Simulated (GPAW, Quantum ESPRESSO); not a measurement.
The Mo L₃ edge of atom 1 in MoP (P-6m2), with 6 P at 2.45 Å (trigonal prismatic, site symmetry -6m2), was computed in 2 ways: excited-electron core hole (neutral cell) and no core hole. Program and functional: GPAW, PBE, Gaussian full width 1.78 eV up to 4 eV, rising linearly to 3.5 eV at 25 eV; cells of 2 and 12 atoms (the run without a hole in the smaller).

Each run is counted from its own lowest empty level or Fermi level and scaled to a mean of 1 over its first 20 eV.

```
E (eV)  run 1  run 2
 -2.00   0.01   0.01
 -1.25   0.13   0.07
 -0.50   0.82   0.41
  0.25   2.36   1.26
  1.00   3.34   2.50
  1.75   2.87   3.05
  2.50   2.32   2.61
  3.25   1.88   2.09
  4.00   1.39   1.68
  4.75   1.06   1.33
  5.50   0.80   1.01
  6.25   0.63   0.77
  7.00   0.59   0.64
  7.75   0.64   0.64
  8.50   0.72   0.71
  9.25   0.78   0.77
 10.00   0.80   0.80
 10.75   0.81   0.81
 11.50   0.74   0.77
 12.25   0.62   0.66
 13.00   0.53   0.55
 13.75   0.52   0.52
 14.50   0.55   0.55
 15.25   0.57   0.57
 16.00   0.52   0.53
 16.75   0.44   0.45
 17.50   0.39   0.39
 18.25   0.39   0.37
 19.00   0.42   0.39
 19.75   0.47   0.43
 20.50   0.53   0.48
 21.25   0.56   0.53
 22.00   0.55   0.53
 22.75   0.51   0.50
 23.50   0.45   0.44
 24.25   0.42   0.40
 25.00   0.40   0.38
 25.75   0.39   0.37
 26.50   0.40   0.37
 27.25   0.42   0.38
 28.00   0.45   0.41
 28.75   0.49   0.44
 29.50   0.52   0.48
 30.25   0.52   0.49
 31.00   0.51   0.48
 31.75   0.48   0.46
```

Question: Which run is which?

Run 1: excited-electron core hole (neutral cell) (area from −2 to 6 eV 12.8, main maxima 1.0 eV (3.34), 10.4 eV (0.81) and 21.4 eV (0.57)). Run 2: no core hole (area from −2 to 6 eV 12.1, main maxima 1.8 eV (3.05), 10.6 eV (0.81) and 21.8 eV (0.54)). With each curve scaled to its own mean, the area from −2 to 6 eV with the hole is 12.8 against 12.1, and the centre of weight from −1 to 20 eV moves by -0.4 eV (first and strongest maxima below 20 eV: 1.8 eV (3.05) and 10.6 eV (0.81) without the hole, 1.0 eV (3.34) and 10.4 eV (0.81) with it); the shape changes all the same, by 24 % r.m.s.

Run times and hardware (GPAW, PBE, MoP, cutoff 500 eV), all on 4 MPI ranks of Arm Neoverse V2, shared host:

| run | atoms | k-mesh | spectrum's k-mesh | empty bands | core hole | wall time |
| --- | --- | --- | --- | --- | --- | --- |
| SCF | 2 | 9×9×8 | – | – | – | 9.2 s |
| core-level spectrum | 2 | 12×12×11 | 11×11×10 | 25 | – | 72 s |
| core-level spectrum | 12 | 5×5×4 | 7×7×5 | 135 | XCH | 5.1 min |

[Banner, clock and machine lines of the logs are left out without a mark of their own.]

[Logs are printed without paths, hosts, clocks, repeated set-up lines and the standing remarks that a program may print on its own settings, such as how far it seeks lower states.]

[Hosts, paths, dates, database ids (printed as entryN), source tags and the programs' standing remarks are cut or masked in the printed files.]

[Lists of maxima count a maximum above −3 eV only where it reaches 4 % of the highest in the window and stands out from its surroundings by 2 % of it (1.5 % where it reaches 55 %); shoulders and weaker maxima are passed over, and of the rest the first, up to two pre-edge ones and the few strongest are named.]

[This study's Quantum ESPRESSO runs used version 7.5.]
